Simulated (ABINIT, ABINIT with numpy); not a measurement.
Some values are withheld and marked by numbers in brackets.

```xyz
3
Lattice="4.080 0.000 0.000 -2.040 3.534 0.000 0.000 0.000 6.685" Properties=species:S:1:pos:R:3 pbc="T T T" subject="MgI2: electron–phonon self-energy of the band edges in ABINIT" method="DFT LDA, scalar-relativistic, plane waves, PseudoDojo norm-conserving pseudopotentials" program="ABINIT 10.8.3 and ABINIT with numpy post-processing" settings_of_one_run="cutoff 42 Ha, 6×6×2 k-mesh, fixed occupations" cost="12 runs, 59 min in all on 4 MPI ranks of Arm Neoverse V2, shared host (the runs of this entry)" notes="The database entry behind the starting cell has ideal inner coordinates that were not refined. The program’s warnings: For k-point number: 1,
 and nkpt*nsppol (14) is not a multiple of nproc spkpt (4)
. The last refinement of the mesh changed the shift by -47 meV, so the sum is not converged. The difference is the size of the analytic term on this mesh. Thermal expansion and anharmonic terms are left out, and cutoffs and meshes are modest. Spin–orbit coupling is left out, which can shift and split bands of the heavier elements. If the crystal is layered, the relaxed spacing and all that follows from it lack the dispersion forces that bind the layers." kohn_sham_gap="3.30 eV" zero_point_shift_of_the_gap_3x3x2_wavevectors="-297 meV on the mass shell, -258 meV linearised" zero_point_shift_of_the_gap_6x6x4_wavevectors="-177 meV on the mass shell, -158 meV linearised" zero_point_shift_of_the_gap_9x9x6_wavevectors="-142 meV on the mass shell, -122 meV linearised" zero_point_shift_of_the_gap_12x12x8_wavevectors="-70 meV on the mass shell, -54 meV linearised" zero_point_shift_of_the_gap_18x18x12_wavevectors="[1]" shift_at_300_k_densest_mesh="-245 meV"
Mg    0.000    0.000    0.000
I     0.000    2.356    1.657
I     2.040    1.178    5.028
```

Fill in the bracketed values.

[1] zero-point shift of the gap, 18×18×12 wavevectors (MgI2): -117 meV on the mass shell, -91 meV linearised. Zero-point motion shifts the gap of MgI2 by -117 meV on the densest mesh, 4 % of the Kohn–Sham gap, and heating to 300 K adds -128 meV.

[Launcher and loader lines and one remark on files are left out of these logs.]

[Logs are printed without paths, hosts, clocks, repeated set-up lines and the standing remarks that a program may print on its own settings, such as how far it seeks lower states.]

[Hosts, paths, dates, database ids (printed as entryN), source tags and the programs' standing remarks are cut or masked in the printed files.]
